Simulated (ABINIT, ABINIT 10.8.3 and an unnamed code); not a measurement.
**Do two plane-wave codes agree on GeS2 (P4_2/nmc)?**

Aim: repeat a many-body step on GeS2 (P4_2/nmc) in a second program.

Main program and level: ABINIT 10.8.3 and the unnamed code; LDA and many-body steps on it, plane waves.

Report form: the programs' logs are mostly left out.

### 1. Set-up

It takes space group P4_2/nmc (No. 137, tetragonal). The conventional cell has a = 3.487 Å, b = 3.487 Å, c = 11.380 Å, α = 90.00°, β = 90.00°, γ = 90.00°. Nearest to Ge lie 4 S at 2.24 Å. S has 2 Ge at 2.24 Å nearest. Farther neighbours and most contacts between anions are not listed.

The cell and positions are those that the Materials Project relaxed with its own functionals (PBE, PBE+U or r2SCAN), kept fixed.

### 2. Empty states on the mesh, 4×4×1 mesh, 312 bands

This step: ABINIT 10.8.3; DFT, LDA, plane waves, norm-conserving pseudopotentials.

The sums over transitions need many empty states on a uniform mesh; this step solves for them.

Contents of run.abi:

```
acell 3*1.0 Angstrom
rprim 
  3.487349550000 0.000000000000 0.000000000000
  0.000000000000 3.487349550000 0.000000000000
  0.000000000000 0.000000000000 11.380426210000
ntypat 2
znucl 32 16
natom 6
typat 1 1 2 2 2 2
xred 
  0.000000000000 0.000000000000 0.500000000000
  0.500000000000 0.500000000000 -0.000000000000
  0.000000000000 0.500000000000 0.876543660000
  0.000000000000 0.500000000000 0.376543660000
  0.500000000000 0.000000000000 0.623456340000
  0.500000000000 0.000000000000 0.123456340000
pp_dirpath "pseudos"
pseudos "Ge.upf, S.upf"
ecut 56
ngkpt 4 4 1
nshiftk 1
shiftk 0 0 0
kptopt 1
chksymbreak 0
iscf -2
irdden 1
istwfk *1
nband 312
nbdbuf 28
tolwfr 1e-09
nstep 60
prtvol 0
indata_prefix "in"
outdata_prefix "out"
tmpdata_prefix "tmp"
```

Started as:

```
> OMP_NUM_THREADS=1 mpirun -n 4 abinit run.abi > log
```

This step gave:

| Quantity | Value |
| --- | --- |
| gap | 0.8966 eV |
| k of the valence top | 0.5, 0, 0 |
| k of the conduction bottom | 0, 0, 0 |
| least direct gap | 1.150 eV |
| k points computed | 6 |
| lowest point of the top converged band, above the valence top | 77.1429 eV |

On this mesh the gap is 0.897 eV.

The density comes from a self-consistent run that is not shown.

### 3. Screening, 4×4×1 mesh, 136 bands, screening to 141.5 eV

The RPA dielectric matrix is built and inverted for each q.

This step: RPA screening on LDA, plane waves, norm-conserving pseudopotentials.

Edit run.abi of step 2 so:

```diff
@@ -24,10 +24,11 @@
 chksymbreak 0
-iscf -2
-irdden 1
 istwfk *1
-nband 312
-nbdbuf 28
-tolwfr 1e-09
-nstep 60
-prtvol 0
+occopt 1
+irdwfk 1
+optdriver 3
+nband 136
+ecuteps 5.2
+inclvkb 2
+awtr 1
+symchi 1
 indata_prefix "in"
```

Numbers from this step:

- ε∞ with local fields, on this mesh, along the program's q direction: 8.505
- the same without local fields: 9.882
- plasma frequency: 26.03 eV
- plane waves in the screening matrix: 547

Local fields lower ε∞ by 14 %. On a Γ-centred mesh this coarse the value itself is usually too large, while a short band sum pulls it down.

### 4. ABINIT, norm-conserving, Godby-Needs plasmon pole

The self-energy is evaluated for the states that the input lists, and the levels follow from it, in one-shot runs by the linearised quasiparticle equation.

This step: G0W0 on LDA, plane waves, norm-conserving pseudopotentials.

Edit run.abi of step 3 so:

```diff
@@ -27,8 +27,17 @@
 irdwfk 1
-optdriver 3
+optdriver 4
 nband 136
+gwcalctyp 0
+ecutsigx 56
+symsigma 1
+nkptgw 2
+kptgw 
+  0.5000000000 0.0000000000 0.0000000000
+  0.0000000000 0.0000000000 0.0000000000
+bdgw 
+  33 36
+  33 36
 ecuteps 5.2
-inclvkb 2
-awtr 1
-symchi 1
+irdscr 1
+ppmodel 1
 indata_prefix "in"
```

Numbers from this step:

```yaml
g0w0_gap_on_the_points_computed: 2.509 eV
starting_gap_on_the_mesh: 0.8966 eV
k_of_the_valence_top: 0.5, 0, 0
k_of_the_conduction_bottom: 0, 0, 0
z_at_the_valence_top: 0.767
z_at_the_conduction_bottom: 0.793
least_direct_g0w0_gap_on_the_computed_points: 2.716 eV
```

The gap on the mesh goes from 0.90 eV to 2.51 eV, a correction of +1.61 eV.

### 5. The unnamed code, norm-conserving, Godby-Needs plasmon pole

This step: unnamed code; G0W0 on LDA, plane waves, norm-conserving pseudopotentials.

Now the one-shot GW correction: screening in the RPA, then the self-energy of the levels asked for.

Contents of input.yaml:

```yaml
crystal:
  lattice:
    - [3.48734955, 0.0, 0.0]
    - [0.0, 3.48734955, 0.0]
    - [0.0, 0.0, 11.38042621]
  atoms:
    - { symbol: Ge, position: [0.0, 0.0, 0.5] }
    - { symbol: Ge, position: [0.5, 0.5, 0.0] }
    - { symbol: S, position: [0.0, 0.5, 0.87654366] }
    - { symbol: S, position: [0.0, 0.5, 0.37654366] }
    - { symbol: S, position: [0.5, 0.0, 0.62345634] }
    - { symbol: S, position: [0.5, 0.0, 0.12345634] }
kpoints:
  mp_grid: { grid: [4, 4, 1] }
hamiltonian:
  xc: lda
  pseudopotentials: { kind: nc, accuracy: stringent }
scf:
  occupations: { method: fixed }
gw:
  n_empty_bands: 102
  ecut_chi: 141.5
  qp_bands: [v2, c2]
  qp_kpoints: [[0.5, 0.0, 0.0], [0.0, 0.0, 0.0]]
  screening: { model: godby_needs }
  pair_densities: pseudo
  plasmon_pole_fit_frequency: 26.0278
basis:
  ecutwfc: 1523.84
```

Started as:

```
> dft run input.yaml --threads 4 --pin off --max-ram 14745MiB --backend cpu --events-out ev --progress --plain --runs-dir out
```

The job ended after 24 s (4 threads; peak memory 1.6 GiB; 94 s of CPU time).

Numbers from this step:

- G0W0 gap on the points computed: 2.536 eV
- starting gap on the mesh: 0.8880 eV
- Z at the valence top: 0.7665
- Z at the conduction bottom: 0.7933
- k of the valence top: 0, -0.5, 0
- k of the conduction bottom: 0, 0, 0
- gap by the linearised equation: 2.545 eV

Against G0W0 in ABINIT (4×4×1 mesh, 136 bands, screening to 141.5 eV, Godby-Needs plasmon pole), the gap moves by +0.027 eV.

### 6. The unnamed code, PAW, contour deformation

This step: G0W0 on LDA, plane waves, PAW.

Edit input.yaml of step 5 so:

```diff
@@ -16,3 +16,2 @@
   xc: lda
-  pseudopotentials: { kind: nc, accuracy: stringent }
 scf:
@@ -24,6 +23,2 @@
   qp_kpoints: [[0.5, 0.0, 0.0], [0.0, 0.0, 0.0]]
-  screening: { model: godby_needs }
-  pair_densities: pseudo
-  plasmon_pole_fit_frequency: 26.0278
-basis:
-  ecutwfc: 1523.84
+  screening: { model: contour_deformation }
```

Run time: 8.5 s. Hardware: 4 threads; peak memory 0.52 GiB.

This step gave:

| Quantity | Value |
| --- | --- |
| G0W0 gap on the points computed | 2.452 eV |
| starting gap on the mesh | 0.8881 eV |
| Z at the valence top | 0.7308 |
| Z at the conduction bottom | 0.7623 |
| k of the valence top | 0, -0.5, 0 |
| k of the conduction bottom | 0, 0, 0 |
| gap by the linearised equation | 2.372 eV |

Against G0W0 in ABINIT (4×4×1 mesh, 136 bands, screening to 141.5 eV, Godby-Needs plasmon pole), the gap moves by −0.057 eV.

### 7. The unnamed code, norm-conserving, contour deformation

This step: G0W0 on LDA, plane waves, norm-conserving pseudopotentials.

Edit input.yaml of step 6 so:

```diff
@@ -16,2 +16,3 @@
   xc: lda
+  pseudopotentials: { kind: nc, accuracy: stringent }
 scf:
@@ -24 +25,4 @@
   screening: { model: contour_deformation }
+  pair_densities: pseudo
+basis:
+  ecutwfc: 1523.84
```

Elapsed: 31 s, on 4 threads; peak memory 1.6 GiB.

This step gave:

```
G0W0 gap on the points computed : 2.418 eV
starting gap on the mesh        : 0.8880 eV
k of the valence top            : 0, -0.5, 0
k of the conduction bottom      : 0, 0, 0
gap by the linearised equation  : 2.491 eV
```

Against G0W0 in the unnamed code (4×4×1 mesh, 128 bands, screening to 141.5 eV, contour deformation), the gap moves by −0.034 eV.

### 8. The runs together

Times are wall times on the hardware named with each run, good to a factor of about two.

| run | mesh | bands | screening cutoff (eV) | DFT gap (eV) | gap on the mesh (eV) | direct (eV) | ε∞ used | time |
| --- | --- | --- | --- | --- | --- | --- | --- | --- |
| ABINIT, norm-conserving, Godby-Needs plasmon pole | 4×4×1 | 136 | 141.5 | 0.897 | 2.509 | 2.716 | 8.51 | - |
| unnamed code, norm-conserving, Godby-Needs plasmon pole | 4×4×1 | 136 | 141.5 | 0.888 | 2.536 | - | 7.71 | 24 s |
| unnamed code, PAW, contour deformation | 4×4×1 | 128 | 141.5 | 0.888 | 2.452 | - | 7.74 | 8.5 s |
| unnamed code, norm-conserving, contour deformation | 4×4×1 | 136 | 141.5 | 0.888 | 2.418 | - | 7.71 | 31 s |

### 9. What came out

* ABINIT, norm-conserving, Godby-Needs plasmon pole: 2.509 eV
* the unnamed code, norm-conserving, Godby-Needs plasmon pole: 2.536 eV
* the unnamed code, PAW, contour deformation: 2.452 eV
* the unnamed code, norm-conserving, contour deformation: 2.418 eV
* known limits: not at the basis limit; no spin-orbit coupling; coarse k mesh

In words: unnamed code, norm-conserving, Godby-Needs plasmon pole lies +0.027 eV from ABINIT, norm-conserving, Godby-Needs plasmon pole; the starts differ by −0.009 eV and the shifts by +0.035 eV. The unnamed code solves the quasiparticle equation for its root while ABINIT linearises it; linearised, the unnamed code gives 2.545 eV, +0.036 eV from ABINIT. The unnamed code, PAW, contour deformation lies −0.057 eV from ABINIT, norm-conserving, Godby-Needs plasmon pole; the starts differ by −0.009 eV and the shifts by −0.049 eV. The unnamed code solves the quasiparticle equation for its root while ABINIT linearises it; linearised, the unnamed code gives 2.372 eV, −0.137 eV from ABINIT. The unnamed code, norm-conserving, contour deformation lies −0.091 eV from ABINIT, norm-conserving, Godby-Needs plasmon pole; the starts differ by −0.009 eV and the shifts by −0.083 eV. The unnamed code solves the quasiparticle equation for its root while ABINIT linearises it; linearised, the unnamed code gives 2.492 eV, −0.017 eV from ABINIT. Rows with PAW differ in potentials and in the treatment of core-valence exchange; only pairs with norm-conserving files and the same frequency model test the programs themselves. The unnamed code builds its density on the GW mesh itself and its time holds the whole chain; ABINIT read a density from a denser mesh. Bands and cutoff are finite, so the gap is not at the basis limit. The miss can reach some tenths of an eV and take either sign; the mesh is an error of its own. In the G0W0 runs levels were corrected at 2 k points alone, so a gap called «on the mesh» is the least over those, and an edge elsewhere would be missed. The 4×4×1 mesh is coarse for this cell (its supercell is 11 Å along the shortest edge). The RPA ε∞ on it, from the LDA start, is 5.29 and 8.92; such meshes misread the long-range screening, most where the gap is narrow. The many-body steps are scalar-relativistic: spin-orbit coupling is not in them. The program marks a band-edge row as in doubt, so the gap is less sure than its digits.

[Paths, hosts, dates, memory and timing lines, banners, echoed tables and standing remarks are left out of the program output.]

[Logs are printed without paths, hosts, clocks, repeated set-up lines and the standing remarks that a program may print on its own settings, such as how far it seeks lower states.]

[Runs of the session that timed out or met a known fault of the program may be left out.]

[Hosts, paths, dates, database ids (printed as entryN), source tags and the programs' standing remarks are cut or masked in the printed files.]

[G0W0 gaps are taken among the corrected bands and points alone; a level outside them can change the order at an edge.]

[Where the unnamed code stands beside ABINIT at settings called matched, ABINIT's density can come from a denser mesh and the files from another edition; pairs whose starting gaps differed by over 0.03 eV were left out, so agreement reads better than it is.]
